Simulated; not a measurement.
# O_i (6-fold void) (−2) in a 72-atom cell of ZnO (P6_3mc), part 2 of 2

Aim: the structure, spin and electronic states of O_i (6-fold void) in ZnO (P6_3mc) with charge −2. The model is a cell of 72 host atoms with 1 O put in.

Plane-wave PAW DFT, r2SCAN; relaxation and single points of a defect supercell at fixed charge in a uniform background.

So far: Starting point; Geometry, r2SCAN.

## 3. Single point

Level of this step: plane-wave PAW DFT, r2SCAN; single point of a charged defect supercell on the structure relaxed with r2SCAN; PAW set soft_1.

Defect states can disperse in a cell of this size, so the energy is taken again at a 2×2×2 shifted mesh, on the relaxed structure. This run also reports how far each state near the gap is spread.

The sampling is now a 2×2×2 shifted mesh.

qm2.point/input.yaml

```yaml
crystal:
  checkpoint: "../qm2.relax.run"
  host: checkpoint
total_charge: -2
basis:
  ecutwfc: 500
  xc_grid: 2
hamiltonian:
  xc: r2scan
  pseudopotentials: { kind: paw, paw: { folder: soft_1 } }
kpoints:
  mp_grid: { grid: [2, 2, 2], shift: [0.5, 0.5, 0.5] }
scf:
  occupations: { method: fermi_dirac, width: 0.01 }
  max_iter: 80
output:
  forces: true
  eigenvalues: true
  charged_corrections:
    epsilon: [5.3, 5.3, 5.34]
    static_epsilon: [10.07, 10.07, 10.93]
    defect_position: [0.719085, 0.771503, 0.345078]
  eigenstates: { localisation: true }
  populations: true
checkpoint:
  read: "../qm2.relax.run"
  write: "../qm2.point.run"
  compress: false
  write_wavefunctions: false
  write_every: 100000
```

On the command line:

```
$ dft run input.yaml --threads 4 --pin off --max-ram 15073MiB --backend cpu --events-out ev --progress --plain --runs-dir out
```

Numbers of over 12 decimals in the logs are rounded to 6 here.

The log of the run:

```text
[...]
crystal.checkpoint: the structure is that of <dir>, a `relax` run, at its step 7: its result, under r2scan at a charge of -2 e; 73 atoms read, 0 with a starting moment; crystal.structure_sha256 for this input is
[...]
Crystal: 73 atoms, lattice volume = 850.248 Å³
Basis set: ecut = 500 eV, 21561 PW (Γ), exchange–correlation on 144×144×160 points (8 copies of the dense FFT grid, shifted against one another)
Bands: 401, of which v1, the nominal top of the filled ones, is band 328 counted from 1 (327 counted from 0)
Symmetry: 1 space group operations
[...]
k-points: 4 of 8 (time reversal used)
[...]
Stability of the state it starts from, as read at its close in the unpolarized treatment: not read negative (Ritz values of 1 − χ₀K, real part plus size of imaginary part, from 1.0 to 1.1, by its mixing steps under no symmetry)
[...]
SCF iter   7: F=-140765.189052 eV  HF=-140765.189052 eV  |F-HF|=3.61e-9  |Δ(HF+E_count)|=   8.37e-8  Δρ=2.49e-6  dr2=5.37e-8  dr2_τ=2.36e-9  ethr=1.52e-11  ⟨swp⟩=4.5  Hψ=6236  notcnv=0
SCF 1 converged in 7 iterations: F = -140765.189052 eV  dr2 = 5.37e-8
[...]
SCF converged after 7 iterations
Free energy (F): -140765.189052 eV
[...]
Internal energy: -140765.189052 eV  (E = F + TS)
E sigma→0 (E₀):  -140765.189052 eV
Fermi energy:    8.432063 eV
[...]
--- Forces (eV/Å), atoms counted from 1 ---
  atom   1  Zn    -0.00667639     0.00497822     0.00453599
  atom   2  Zn     0.00679286    -0.00493162     0.00434436
  [... 30 atoms left out ...]
  atom  33  Zn    -0.00877772    -0.00366855    -0.00272595
  [... 4 atoms left out ...]
  atom  38  Zn    -0.00268470    -0.00376506     0.01316328
  [... 2 atoms left out ...]
  atom  41  Zn    -0.00888019     0.00378237     0.00825891
  [... 1 atom left out ...]
  atom  43  O     -0.01374113     0.00700543     0.00581457
  [... 18 atoms left out ...]
  atom  62  Zn    -0.00435557     0.00220253    -0.00259084
  [... 2 atoms left out ...]
  atom  65  Zn    -0.00084343     0.01230755     0.00096842
  [... 1 atom left out ...]
  atom  67  O      0.00757015    -0.01624086     0.00277452
  atom  68  O     -0.00629914    -0.00553360     0.00422138
  [... 1 atom left out ...]
  atom  70  Zn     0.00288997     0.00215779     0.01414833
  [... 2 atoms left out ...]
  atom  73  O      0.00061291    -0.00371329    -0.00287014
  max |Σ_I F_I| component: 1.08e-2 eV/Å
[...]
F Makov-Payne    = n/a  (the rows are of the electrons' constant alone; dft place-levels tells what screens the charge)
[...]
--- Band table (eV) ---
[...]
[... further k-points left out ...]
--- Löwdin populations: 73 sites ---
  site symbol       q [e]
     0     Zn     10.5255
     1     Zn     10.5265
  [... 30 atoms left out ...]
    32     Zn     10.5393
  [... 4 atoms left out ...]
    37     Zn     10.5349
  [... 2 atoms left out ...]
    40     Zn     10.5402
  [... 1 atom left out ...]
    42      O      7.3168
  [... 18 atoms left out ...]
    61     Zn     10.5352
  [... 2 atoms left out ...]
    64     Zn     10.5396
  [... 1 atom left out ...]
    66      O      7.3167
    67      O      7.3308
  [... 1 atom left out ...]
    69     Zn     10.5349
  [... 2 atoms left out ...]
    72      O      7.2988
  spilling = 0.009320 (of n_electrons = 656.000000)
```

Elapsed: 2.9 min, on 4 threads of Arm Neoverse V2, shared host; peak memory 7.4 GiB; 12 min of CPU time.

In the SCF lines HF is the Harris–Foulkes energy and dr2 the Hartree energy of the density residual, in eV; the loop may stop once dr2 is under the threshold and the program's other checks hold. Hψ counts applications of the Hamiltonian.

Under r2SCAN at a 2×2×2 shifted mesh the largest force component on this structure is 0.02 eV/Å.

States next to the filling edge at the first k-point, on the run's own zero (eigenstates.tsv). The participation number counts the atoms that a state is spread over, of 73; bands count from 0.

| spin | band | energy (eV) | occupation | participation | largest share on | share |
| --- | --- | --- | --- | --- | --- | --- |
| both | 322 | 6.713 | 2.00 | 37.1 | O43 | 0.08 |
| both | 323 | 6.753 | 2.00 | 51.7 | O35 | 0.05 |
| both | 324 | 6.865 | 2.00 | 37.4 | O67 | 0.07 |
| both | 325 | 7.654 | 2.00 | 6.0 | O73 | 0.37 |
| both | 326 | 7.699 | 2.00 | 5.8 | O73 | 0.39 |
| both | 327 | 7.774 | 2.00 | 6.8 | O73 | 0.34 |
| both | 328 | 9.681 | 0.00 | 70.5 | O7 | 0.02 |
| both | 329 | 10.504 | 0.00 | 58.1 | Zn10 | 0.03 |
| both | 330 | 10.647 | 0.00 | 59.0 | Zn66 | 0.03 |
| both | 331 | 10.842 | 0.00 | 67.2 | O7 | 0.02 |
| both | 332 | 11.401 | 0.00 | 55.7 | O59 | 0.03 |

Under r2SCAN at the first k-point of a 2×2×2 shifted mesh, the highest filled state is spread over 7 of 73 atoms, and the lowest empty one, 1.91 eV above it, is spread over 70 of 73 atoms.

Löwdin populations of the atoms near the centre, and their excess over far atoms of the same element, which can also hold differences between inequivalent host sites (the log counts sites from 0):

| atom | distance from the centre (Å) | electrons | excess |
| --- | --- | --- | --- |
| O73 | 0.87 | 7.299 | -0.027 |
| Zn70 | 1.72 | 10.535 | 0.011 |
| Zn65 | 1.78 | 10.540 | 0.016 |
| Zn41 | 1.79 | 10.540 | 0.017 |
| O68 | 2.11 | 7.331 | 0.005 |
| O67 | 2.18 | 7.317 | -0.009 |
| O43 | 2.19 | 7.317 | -0.009 |
| Zn38 | 2.74 | 10.535 | 0.011 |

From the caveats of place-levels on the r2SCAN run of this state at a 2×2×2 shifted mesh, each cut to its opening words:

- charge −2: it parts from the run at its places by a charge that spreads by about 1.8 Å along one vector (1.5 Å or more is wide), by its potential at epsilon [5.3, 5.3, [...]
- charge −2: a band-filling correction moves a carrier to the host's band edge, which changes its energy by -0.093 eV
- charge −2: its displacements don't fall off away from the defect: farther atoms stand 0.072 Å off the host's places

## 4. Summary of results

- charge: −2
- total moment: none, the run has no spin polarisation
- energy gained in the first finished relaxation of this state as set up: 7.43 eV, from the start as set up
- largest displacement from the places given at the start: 0.87 Å
- neighbours of O73: Zn 1.96, Zn 1.96, Zn 1.96, Zn 2.32, Zn 2.33, Zn 2.34 Å
- highest filled state at the first k-point: spread over 7 of 73 atoms
- lowest empty state at the first k-point: 1.91 eV above it, spread over 70 of 73 atoms

What this shows: At charge −2 the cell relaxes by 7.43 eV from its start (a figure that depends in part on that start) in its first finished relaxation; after the last one (r2SCAN) atoms stand up to 0.87 Å from the places given at the start; at the first k-point the highest filled state is spread over 7 of 73 atoms and the lowest empty one lies 1.91 eV above it. place-levels (r2SCAN) holds charge −2 at 0 μB (lowest) and 2 μB (1.10 eV over the lowest), and puts (−1/−2) at 1.31 eV (with band filling) (no change of the lowest state) above the valence top, with a gap of 1.23 eV. The energy fell by 7.433 eV from the randomly displaced start; against the sites as typed, O73 ends farthest off, by 0.87 Å, once the mean shift is taken out. O73 ends 0.87 Å from where it was put, so the defect's name tells the start alone. Against a neutral run at the same places, place-levels reads the difference in charge as wide (1.82 Å where it is widest against the cell, wide from 1.46 Å); the carrier so read can be that of either run. Under r2SCAN at a 2×2×2 shifted mesh, the place-levels run that reads this state adds a band-filling term of -0.09 eV, which it does where it finds carriers beyond a band edge of the host. What this leaves open: r2SCAN makes the gap too small and tends to spread out bound carriers.

[Logs are printed without paths, hosts, clocks, repeated set-up lines and the standing remarks that a program may print on its own settings, such as how far it seeks lower states.]

[Hosts, paths, dates, database ids (printed as entryN), source tags and the programs' standing remarks are cut or masked in the printed files.]

[A defect's name tells the site on which it was built; relaxed atoms can leave that site.]

[For some hosts the program warned that the k-mesh of the response run may be too coarse for force constants and the static dielectric constant; such warnings are not shown here.]
